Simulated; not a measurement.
## HfC (Fm-3m): energy less the reference against strain, fitted and tested on a withheld row

The database entry behind the starting cell differs from later determinations by our own check (about 0.2 % long), so it need not match the best structure at ambient conditions.

System: HfC (Fm-3m), 1 C and 1 Hf in the cell. From the study “HfC (Fm-3m): modes against uniaxial strain along [001]”.

Method: DFT LDA, scalar-relativistic, plane waves, PAW; PAW set soft_1. Settings shared by all rows: cutoff 420 eV. Spin-orbit coupling is left out, which can matter for the heavy elements here. The PAW files were made for PBE; the program adapts parts of them to the functional of the run, but their partial waves stay those of PBE, an approximation that was not tested in this session. Only the zone centre was solved, so an instability at another wavevector cannot show here.

Stress is positive in compression; energies are extrapolated to zero smearing, and E0 is that at rest; the edges not held and the atoms are relaxed in each cell; all runs use 16×16×16 k points and Methfessel-Paxton smearing of 0.2 eV.

The table, with one value held back:

| strain (%) | energy less the reference (meV/atom) |
| --- | --- |
| -4 | ? |
| -3 | 19.66 |
| -2 | 8.39 |
| -1 | 2.02 |
| 0 | 0.00 |
| 1 | 1.88 |
| 2 | 7.27 |
| 3 | 15.87 |
| 4 | 27.34 |

**Question.** Choose a law, fit it, and give the withheld energy less the reference (strain = -4 %).

**Law.** Counted from rest, the energy starts with the square of the strain, and a cubic term holds the first anharmonic part. In symbols, E = c2 x² + c3 x³, x in %, with energy less the reference in meV/atom.

**Fit.** Least squares on 7 rows gives c2 = 1.9759 and c3 = -0.067733.

| strain (%) | computed | fit | computed − fit |
| --- | --- | --- | --- |
| -3 | 19.66 | 19.612 | 0.048 |
| -2 | 8.39 | 8.445 | -0.055 |
| -1 | 2.02 | 2.044 | -0.024 |
| 1 | 1.88 | 1.908 | -0.028 |
| 2 | 7.27 | 7.362 | -0.092 |
| 3 | 15.87 | 15.954 | -0.084 |
| 4 | 27.34 | 27.279 | 0.061 |

The cubic term is negative, so stretching costs less than compression of the same size.

**Prediction.** At strain = -4 % the law predicts 35.949 meV/atom. The computed value is 36.38 meV/atom, 0.431 above the prediction. The row lies beyond the fitted rows, so this is an extrapolation. The miss is 7.1 times the rms residual of the fit, 0.061.

So the prediction fails: the law follows the fitted rows but not this one.

Measured cost of this study's runs, whether or not they are used above (LDA, HfC, 2 atoms, cutoff 420 eV), all on 4 threads of Arm Neoverse V1, shared host:

| run | k-mesh | runs | wall time |
| --- | --- | --- | --- |
| cell relaxation | 8×8×8 | 1 | 2 s |
| cell relaxation | 16×16×16 | 10 | 2.9 to 11 s each |
| DFPT phonons | 16×16×16 | 9 | 15 to 37 s each |

[Hosts, paths, dates, database ids (printed as entryN), source tags and the programs' standing remarks are cut or masked in the printed files.]
